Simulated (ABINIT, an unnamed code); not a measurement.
# BAs (F-43m): bands and cutoff in G0W0 with ABINIT, part 2 of 2

Wanted: a converged G0W0 gap of BAs (F-43m), or an estimate of the limit.

ABINIT 10.8.3.22 (patched build); LDA and many-body steps on it, plane waves. Known limits of the many-body steps: not at the basis limit; exchange with frozen shells missing; no spin-orbit coupling; coarse k mesh.

So far. Step 3 (Screening, 4×4×4 mesh, 19 bands, screening to 76.2 eV): Local fields lower ε∞ by 8 %. On a Γ-centred mesh this coarse the value itself is usually too large, while a short band sum pulls it down. Step 4 (19 bands, 76.2 eV): The gap on the mesh goes from 1.35 eV to 2.22 eV, a correction of +0.87 eV.

## (6) 42 bands, 141.5 eV

This step: G0W0 on LDA, plane waves, norm-conserving pseudopotentials.

Input file run.abi:

```
acell 3*1.0 Angstrom
rprim 
  -0.000000000000 2.388500000000 2.388500000000
  2.388500000000 -0.000000000000 2.388500000000
  2.388500000000 2.388500000000 -0.000000000000
ntypat 2
znucl 5 33
natom 2
typat 1 2
xred 
  0.000000000000 0.000000000000 0.000000000000
  0.250000000000 0.250000000000 0.250000000000
pp_dirpath "pseudos"
pseudos "B.upf, As.upf"
ecut 34
ngkpt 4 4 4
nshiftk 1
shiftk 0 0 0
kptopt 1
chksymbreak 0
istwfk *1
occopt 1
irdwfk 1
optdriver 4
nband 42
gwcalctyp 0
ecutsigx 34
symsigma 1
nkptgw 2
kptgw 
  0.0000000000 0.0000000000 0.0000000000
  0.5000000000 0.5000000000 0.0000000000
bdgw 
  7 12
  8 11
ecuteps 5.2
irdscr 1
ppmodel 1
indata_prefix "in"
outdata_prefix "out"
tmpdata_prefix "tmp"
```

Run with:

```
abinit run.abi > log
```

Numbers of over 12 decimals in the logs are rounded to 6 here.

Log:

```text
.Version 10.8.3.22 of ABINIT. v10.8.2 released Aug 2026.

 Symmetries : space group F-4 3 m (#216); Bravais cF (face-center cubic)
[... echo of the input left out ...]
== DATASET  1 ==================================================================
-   mpi_nproc: 1, omp_nthreads: -1 (-1 if OMP is not activated)

--- !DatasetInfo
iteration_state: {dtset: 1, }
dimensions: {natom: 2, nkpt: 8, mband: 42, nsppol: 1, nspinor: 1, nspden: 1, mpw: 1807, }
cutoff_energies: {ecut:  34.0, pawecutdg:  -1.0, }
electrons: {nelect:   1.80000000E+01, charge:   0.00000000E+00, occopt:   1.00000000E+00, tsmear:   1.00000000E-02, }

 SIGMA: Calculation of the GW corrections

 Based on a program developped by R.W. Godby, V. Olevano, G. Onida, and L. Reining.
 Incorporated in ABINIT by V. Olevano, G.-M. Rignanese, and M. Torrent.
.Using double precision arithmetic ; gwpc =  8

[... cell and pseudopotentials left out ...]
--------------------------------------------------------------------------------

 ==== K-mesh for the wavefunctions ====
 Number of points in the irreducible wedge :     8
[... list of points left out ...]
 Together with 24 symmetry operations and time-reversal symmetry
 yields    64 points in the full Brillouin Zone.

 ==== Q-mesh for screening function ====
 Number of points in the irreducible wedge :     8
[... list of points left out ...]
 Together with 24 symmetry operations and time-reversal symmetry
 yields    64 points in the full Brillouin Zone.

 vcoul_init : cutoff-mode = AUXILIARY_FUNCTION
 q-points for optical limit:   1
     1)      0.000010    0.000020    0.000030
 setmesh: FFT mesh size selected  =    36x   36x   36
          total number of points  =        46656

 Number of electrons calculated from density =   18.0000; Expected =   18.0000
[...]
number of omega for Sigma on real axis              0
 max omega for Sigma on real axis  [eV]           0.00
 zcut for avoiding poles [eV]                     0.10

 EPSILON^-1 parameters (SCR file):
 dimension of the eps^-1 matrix on file            113
 dimension of the eps^-1 matrix used               113
 number of plane-waves for wavefunctions          1807
 number of bands                                    42
 number of q-points in IBZ                           8
 number of frequencies                               2
 number of real frequencies                          1
 number of imag frequencies                          1

 matrix elements of self-energy operator (all in [eV])

 Perturbative Calculation

--- !SelfEnergy_ee
iteration_state: {dtset: 1, }
kpoint     : [   0.000,    0.000,    0.000, ]
spin       : 1
KS_gap     :    3.265
QP_gap     :    4.110
Delta_QP_KS:    0.846
data: !SigmaeeData |
     Band     E0 <VxcDFT>   SigX SigC(E0)      Z dSigC/dE  Sig(E)    E-E0       E
        7   6.440 -13.886 -15.788   1.512   0.806  -0.241 -14.200  -0.315   6.126
        8   6.440 -13.886 -15.788   1.512   0.806  -0.241 -14.200  -0.315   6.126
        9   6.440 -13.886 -15.788   1.512   0.806  -0.241 -14.200  -0.315   6.126
[...]
--- !SelfEnergy_ee
iteration_state: {dtset: 1, }
kpoint     : [   0.500,    0.500,    0.000, ]
spin       : 1
KS_gap     :    5.421
QP_gap     :    6.662
Delta_QP_KS:    1.242
data: !SigmaeeData |
     Band     E0 <VxcDFT>   SigX SigC(E0)      Z dSigC/dE  Sig(E)    E-E0       E
[...]
10   7.792 -11.361  -6.620  -3.989   0.820  -0.220 -10.744   0.617   8.408
       11   7.889 -11.104  -6.492  -3.963   0.817  -0.224 -10.574   0.529   8.419

== END DATASET(S) ==============================================================
================================================================================

 -outvars: echo values of variables after computation  --------
           etotal      0.0000000000E+00
            nband          42
             nkpt           8
          spgroup         216
 [... the other variables as echoed above ...]

 Calculation completed.
```

Hardware: 1 MPI rank of Arm Neoverse V1, shared host.

Numbers from this step:

* G0W0 gap on the points computed: 2.282 eV
* starting gap on the mesh: 1.352 eV
* k of the valence top: 0, 0, 0
* k of the conduction bottom: 0.5, 0.5, 0
* Z at the valence top: 0.806
* Z at the conduction bottom: 0.82
* least direct G0W0 gap on the computed points: 4.11 eV

Against G0W0 in ABINIT (4×4×4 mesh, 19 bands, screening to 76.2 eV, Godby-Needs plasmon pole), the gap moves by +0.062 eV.

## (7) Screening, 4×4×4 mesh, 90 bands, screening to 217.7 eV

This step: RPA screening on LDA, plane waves, norm-conserving pseudopotentials.

run.abi, as its differences from that of step 6:

```diff
@@ -23,17 +23,8 @@
 irdwfk 1
-optdriver 4
-nband 42
-gwcalctyp 0
-ecutsigx 34
-symsigma 1
-nkptgw 2
-kptgw 
-  0.0000000000 0.0000000000 0.0000000000
-  0.5000000000 0.5000000000 0.0000000000
-bdgw 
-  7 12
-  8 11
-ecuteps 5.2
-irdscr 1
-ppmodel 1
+optdriver 3
+nband 90
+ecuteps 8
+inclvkb 2
+awtr 1
+symchi 1
 indata_prefix "in"
```

Run with:

```
abinit run.abi > log
```

Log:

```text
.Version 10.8.3.22 of ABINIT. v10.8.2 released Aug 2026.

 Symmetries : space group F-4 3 m (#216); Bravais cF (face-center cubic)
[... echo of the input left out ...]
== DATASET  1 ==================================================================
-   mpi_nproc: 1, omp_nthreads: -1 (-1 if OMP is not activated)

--- !DatasetInfo
iteration_state: {dtset: 1, }
dimensions: {natom: 2, nkpt: 8, mband: 90, nsppol: 1, nspinor: 1, nspden: 1, mpw: 1807, }
cutoff_energies: {ecut:  34.0, pawecutdg:  -1.0, }
[...]
--------------------------------------------------------------------------------
[... chi0 elements left out ...]
 For q-point:  0.000010 0.000020 0.000030
  dielectric constant =  14.1455
  dielectric constant without local fields =  15.4855

  Average fulfillment of the sum rule on Im[epsilon] for q-point    1 :     69.53  [%]
[... wings left out ...]
  q-point number  2        q = ( 0.250000, 0.000000, 0.000000) [r.l.u.]
--------------------------------------------------------------------------------
[... chi0 elements left out ...]
  Average fulfillment of the sum rule on Im[epsilon] for q-point    2 :     85.24  [%]

 [... 6 further q-points ...]
```

Hardware: 1 MPI rank.

This step gave:

| Property | Result |
| --- | --- |
| ε∞ with local fields, on this mesh, along the program's q direction | 14.15 |
| the same without local fields | 15.49 |
| plasma frequency | 30.18 eV |
| plane waves in the screening matrix | 181 |

## (8) 90 bands, 217.7 eV

This step: G0W0 on LDA, plane waves, norm-conserving pseudopotentials.

run.abi, as its differences from that of step 7:

```diff
@@ -23,8 +23,17 @@
 irdwfk 1
-optdriver 3
+optdriver 4
 nband 90
+gwcalctyp 0
+ecutsigx 34
+symsigma 1
+nkptgw 2
+kptgw 
+  0.0000000000 0.0000000000 0.0000000000
+  0.5000000000 0.5000000000 0.0000000000
+bdgw 
+  7 12
+  8 11
 ecuteps 8
-inclvkb 2
-awtr 1
-symchi 1
+irdscr 1
+ppmodel 1
 indata_prefix "in"
```

Run with:

```
abinit run.abi > log
```

Log:

```text
.Version 10.8.3.22 of ABINIT. v10.8.2 released Aug 2026.

 Symmetries : space group F-4 3 m (#216); Bravais cF (face-center cubic)
[... echo of the input left out ...]
== DATASET  1 ==================================================================
-   mpi_nproc: 1, omp_nthreads: -1 (-1 if OMP is not activated)

--- !DatasetInfo
iteration_state: {dtset: 1, }
dimensions: {natom: 2, nkpt: 8, mband: 90, nsppol: 1, nspinor: 1, nspden: 1, mpw: 1807, }
cutoff_energies: {ecut:  34.0, pawecutdg:  -1.0, }
[...]
Band     E0 <VxcDFT>   SigX SigC(E0)      Z dSigC/dE  Sig(E)    E-E0       E
[...]
10   7.792 -11.361  -6.620  -4.283   0.819  -0.221 -10.986   0.374   8.166
       11   7.889 -11.104  -6.492  -4.258   0.816  -0.225 -10.815   0.288   8.178

== END DATASET(S) ==============================================================
================================================================================

 -outvars: echo values of variables after computation  --------
           etotal      0.0000000000E+00
            nband          90
             nkpt           8
          spgroup         216
 [... the other variables as echoed above ...]

 Calculation completed.
```

Numbers from this step:

```
G0W0 gap on the points computed              : 2.355 eV
starting gap on the mesh                     : 1.352 eV
k of the valence top                         : 0, 0, 0
k of the conduction bottom                   : 0.5, 0.5, 0
least direct G0W0 gap on the computed points : 4.132 eV
```

Against G0W0 in ABINIT (4×4×4 mesh, 42 bands, screening to 141.5 eV, Godby-Needs plasmon pole), the gap moves by +0.073 eV.

## (9) The runs together

```csv
run,mesh,bands,screening cutoff (eV),DFT gap (eV),gap on the mesh (eV),direct (eV),ε∞ used
"19 bands, 76.2 eV",4×4×4,19,76.2,1.352,2.220,4.128,14.18
"42 bands, 141.5 eV",4×4×4,42,141.5,1.352,2.282,4.110,14.10
"90 bands, 217.7 eV",4×4×4,90,217.7,1.352,2.355,4.132,14.15
```

## (10) What came out

```
19 bands, 76.2 eV  : 2.220 eV
42 bands, 141.5 eV : 2.282 eV
90 bands, 217.7 eV : 2.355 eV
known limits       : not at the basis limit; exchange with frozen shells missing; no spin-orbit coupling; coarse k mesh
```

From the first rung to the last the gap moves by +0.13 eV. The steps are not yet shrinking, so no limit is drawn. In the G0W0 runs levels were corrected at 2 k points alone, so a gap called «on the mesh» is the least over those, and an edge elsewhere would be missed. A denser mesh or path gives a starting gap of 1.16 eV: the GW mesh misses a band edge, so its gaps are not the fundamental one. The 4×4×4 mesh is coarse for this cell, which bears on the long-range parts of exchange and screening. The norm-conserving file of at least one element keeps a d shell over frozen s and p shells of the same row. Exchange with those shells is missing from the self-energy, an error of 0.3 to 0.9 eV in cases checked, whose sign depends on which edge lies on those atoms. The many-body steps are scalar-relativistic: spin-orbit coupling is not in them.

[Paths, hosts, dates, memory and timing lines, banners, echoed tables and standing remarks are left out of the program output.]

[Logs are printed without paths, hosts, clocks, repeated set-up lines and the standing remarks that a program may print on its own settings, such as how far it seeks lower states.]

[Runs of the session that timed out or met a known fault of the program may be left out.]

[Hosts, paths, dates, database ids (printed as entryN), source tags and the programs' standing remarks are cut or masked in the printed files.]

[G0W0 gaps are taken among the corrected bands and points alone; a level outside them can change the order at an edge.]

[Where the unnamed code stands beside ABINIT at settings called matched, ABINIT's density can come from a denser mesh and the files from another edition; pairs whose starting gaps differed by over 0.03 eV were left out, so agreement reads better than it is.]
